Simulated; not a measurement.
# Monolayer T-SnSe2: surface electronic structure, part 2 of 2

How far below the vacuum do the levels of monolayer T-SnSe2 lie, and where along the normal do they sit? Spin–orbit coupling is left out of the bands unless a step names it.

DFT, PBEsol, plane-wave PAW, scalar-relativistic; PAW set soft_1.

So far, gap on the k-mesh (eV): step 2 (the crystal that the slab is cut from) 0.647.

### Step 4. Layer-resolved bands, DOS and potential (continued)

Maxima picked by a test of local sharpness, so broad peaks and shoulders can be missing; peaks within 0.45 eV of a curve's cut are left out. Valence peaks, by row:

```tsv
photon energy (eV)	binding energy (eV)	height (% of the maximum within 13 eV)	main shell	its share (%)
21.2	6.948	12.26	Se 4p	99.79
21.2	3.898	28.84	Se 4p	86.29
21.2	2.398	53.5	Se 4p	91.01
21.2	0.6976	100	Se 4p	99.09
150	21.05	38.85	Sn 4d	96.78
150	11.8	100	Se 4s	97.6
150	6.898	23.56	Sn 5s	53.5
150	3.898	17.11	Se 4p	76.23
150	2.398	31	Se 4p	82.31
150	0.6976	53.37	Se 4p	97.3
1487	21.05	1262	Sn 4d	99.89
1487	11.8	100	Se 4s	92.65
1487	6.898	29.17	Sn 5s	51.83
1487	3.898	27.42	Se 4p	70.74
1487	2.398	48.27	Se 4p	78.61
1487	0.6976	80.85	Se 4p	95.51
5415	21.05	280.4	Sn 4d	99.61
5415	11.8	100	Se 4s	95.12
5415	6.898	26.84	Sn 5s	68.49
5415	3.948	14.73	Se 4p	54.69
5415	2.398	24.52	Se 4p	64.45
5415	0.6976	34.54	Se 4p	93.1
5950	21.05	244.4	Sn 4d	99.56
5950	11.8	100	Se 4s	95.28
5950	6.898	26.87	Sn 5s	69.72
5950	3.948	13.92	Se 4p	53.2
5950	2.398	23.06	Se 4p	63
5950	0.6976	31.88	Se 4p	92.73
```

From the valence-band maximum. Table of planar mean, electrostatic potential by z:

z (Å), planar mean, electrostatic potential (eV) and a bar from the least value:
```
        0       6.03 ##############################
        1       6.03 ##############################
        2       6.03 ##############################
        3       6.03 ##############################
        4       6.03 ##############################
        5       6.00 ##############################
        6       5.47 ############################
        7      -0.37 ############
        8      -3.26 ###
        9      -4.43 
       10      -3.53 ###
       11      -0.52 ###########
       12       5.37 ############################
       13       6.00 ##############################
       14       6.03 ##############################
       15       6.03 ##############################
       16       6.03 ##############################
       17       6.03 ##############################
```

The intensity has structure finer than the step of the table below, so its rows give means over 2 eV, whole bins alone (the curve runs from -23.0 to 1.43 eV). Peaks (eV: height): Se K-beta valence -1.0: 99.9; Se K-beta valence, E along x -1.0: 89.6; Se K-beta valence, E along y -1.0: 89.6; Se K-beta valence, E along z -0.9: 121; Se L3-N1 -11.9: 99.7.

Shapes are the site's partial DOS without matrix elements, which overweights lines from ligand s bands. Intensity against emission energy less the core level's binding energy, zero at the valence-band maximum; means over each step; values in % of the unpolarised maximum:

```tsv
emission energy less the core level's binding energy (eV)	Se K-beta valence	Se K-beta valence, E along x	Se K-beta valence, E along y	Se K-beta valence, E along z	Se L3-N1
-20	1.01	0.993	0.993	1.05	0.851
-18	1.06	1.03	1.03	1.11	1.18
-16	1.42	1.37	1.37	1.53	2.87
-14	2.38	2.21	2.21	2.72	18.4
-12	3.51	3.40	3.40	3.74	73.1
-10	5.02	5.16	5.16	4.75	13.1
-8	12.1	13.1	13.1	10.1	4.47
-6	24.4	24.6	24.6	24.2	8.12
-4	49.6	51.0	51.0	46.7	4.18
-2	85.8	81.4	81.4	94.5	3.42
0	72.6	66.8	66.8	84.3	1.07
```

Recipe: projected DOS times atomic cross section and asymmetry factor (linear light, 10° from the polarisation), occupied states only, Fermi edge at 20 K, a Lorentzian width of 0.1 eV growing by 0 eV per eV of binding energy, and a resolution of 0.6 eV. Each atom is damped by exp[−depth/(λ cos θ)], θ = 60° from the normal, λ from the universal curve. Curves are cut 10 eV under the photon energy, above any shell that the free atom's threshold puts out of reach, or at the lower edge of the window: 10.6 eV at 21.2 eV, 23 eV at 150 eV, 23 eV at 1486.7 eV, 23 eV at 5414.7 eV and 23 eV at 5950 eV. Matrix elements of the solid and inelastic losses aren't modelled, nor non-dipole terms, which matter above 3 keV.

Share of each shell in the spectrum's area (%), by photon energy:

```tsv
shell	21.2 eV	150 eV	1486.7 eV	5414.7 eV	5950 eV
Se 4s	0.0	44.3	10.2	29.2	31.4
Se 4p	94.8	37.8	13.7	15.8	15.6
Sn 5s	0.0	6.9	2.0	6.8	7.4
Sn 5p	5.2	2.2	1.8	3.8	3.9
Sn 4d	0.0	8.9	72.3	44.5	41.6
```

Cross sections used, in Mb an electron:

```tsv
shell	21.2 eV	150 eV	1486.7 eV	5414.7 eV	5950 eV
Se 4s	-	0.040	0.0011	8.1e-5	6.6e-5
Se 4p	2.0	0.021	6.9e-4	2.4e-5	1.9e-5
Sn 5s	0.0091	0.020	6.1e-4	5.4e-5	4.4e-5
Sn 5p	0.64	0.0077	3.7e-4	2.2e-5	1.7e-5
Sn 4d	-	0.036	0.0037	7.0e-5	5.0e-5
```

Regions along c: top from 10.2 to 14.6 Å, middle from 8.4 to 9.6 Å.

States with weight above 0.08 nearest the zero at K of the zone, within the window kept, -7.2 to 5.4 eV (levels that the program groups as degenerate share a row):

```tsv
E (eV)	weight, total	weight, top	weight, middle
-7.21	1.00	0.13	0.40
-3.74	2.00	0.50	0.53
-3.35	1.00	0.32	0.06
-0.87	2.00	0.67	0.25
1.87	1.00	0.35	0.19
5.30	2.00	0.51	0.65
```

States with weight above 0.08 nearest the zero at Γ of the zone, within the window kept, -7.2 to 5.4 eV (levels that the program groups as degenerate share a row):

```tsv
E (eV)	weight, total	weight, top	weight, middle
-5.65	1.00	0.26	0.34
-1.14	1.00	0.31	0.12
-0.48	2.00	0.61	0.27
-0.07	2.00	0.68	0.18
1.63	1.00	0.23	0.20
3.03	1.00	0.22	0.18
4.61	2.00	0.33	0.82
```

States with weight above 0.08 nearest the zero at M of the zone, within the window kept, -7.2 to 5.4 eV (levels that the program groups as degenerate share a row):

```tsv
E (eV)	weight, total	weight, top	weight, middle
-7.09	1.00	0.17	0.36
-4.50	1.00	0.27	0.19
-2.35	1.00	0.29	0.22
-2.28	1.00	0.24	0.23
-0.73	1.00	0.32	0.15
-0.34	1.00	0.38	0.04
0.78	1.00	0.28	0.23
4.05	1.00	0.26	0.14
5.43	1.00	0.31	0.20
```

The largest force component on a free atom is 0.050 eV/Å, a little over the usual target of 0.03 eV/Å.

### Step 5. Outcome

* ionisation potential: 6.03 eV
* electron affinity (Kohn–Sham): 5.25 eV

**Reading.** The valence top of monolayer T-SnSe2 lies 6.03 eV below the vacuum and the lowest empty level 5.25 eV. The gap on the path is indirect, from a point between Γ and M to M. The scalar-relativistic gap is 0.13 eV wider than in the crystal as given, the usual direction, since the bands that disperse along the stacking narrow in few sheets; relaxation of the sheet may add to it. At 21.2 eV the valence spectrum has its highest listed peaks within 10.2 eV at 0.7 eV (Se 4p), 2.4 eV (Se 4p) and 3.9 eV (Se 4p). At 1486.7 eV the valence spectrum has its highest listed peaks within 13 eV at 0.7 eV (Se 4p), 2.4 eV (Se 4p), 3.9 eV (Se 4p), 6.9 eV (Sn 5s) and 11.8 eV (Se 4s), and the deeper Sn 4d line at 21.0 eV is higher still (without the spin–orbit splitting that a measurement shows). The shell named is the one with most of the intensity, cross sections included, not always the one with most states there. In the main run, from 1486.7 eV towards hard X-rays the Se 4s share grows by 21 points, as its cross section falls more slowly with photon energy than those of the shells it gains on. The in-plane lattice is the parent's, not this functional's own, and band edges are sensitive to such strain. Semilocal functionals put filled localised shells such as Sn 4d too near the top of the filled states. Spin–orbit coupling is left out, which matters for the heavy atoms here. The affinity uses the Kohn–Sham gap, which is too small, so the true affinity is lower and the true ionisation potential usually higher.

What the underlying runs cost (SnSe2, 3 atoms, cutoff 420 eV), all on 4 threads of Arm Neoverse V1, shared host:

| run | level | k-mesh | dense mesh | wall time |
| --- | --- | --- | --- | --- |
| SCF and DOS | PBEsol | 12×12×6 | 12×12×8 | 9 s |
| relaxation of atoms | PBEsol+D3(BJ) | 6×6×1 | – | 3.9 s |
| SCF, states at listed k-points and DOS | PBEsol | 12×12×1 | – | 6.3 s |

[Logs are printed without paths, hosts, clocks, repeated set-up lines and the standing remarks that a program may print on its own settings, such as how far it seeks lower states.]

[Hosts, paths, dates, database ids (printed as entryN), source tags and the programs' standing remarks are cut or masked in the printed files.]

[Maps of the electrostatic potential energy from the program leave out the sawtooth potential of an applied field or a dipole correction, so their vacuum need not be flat; work functions include it.]
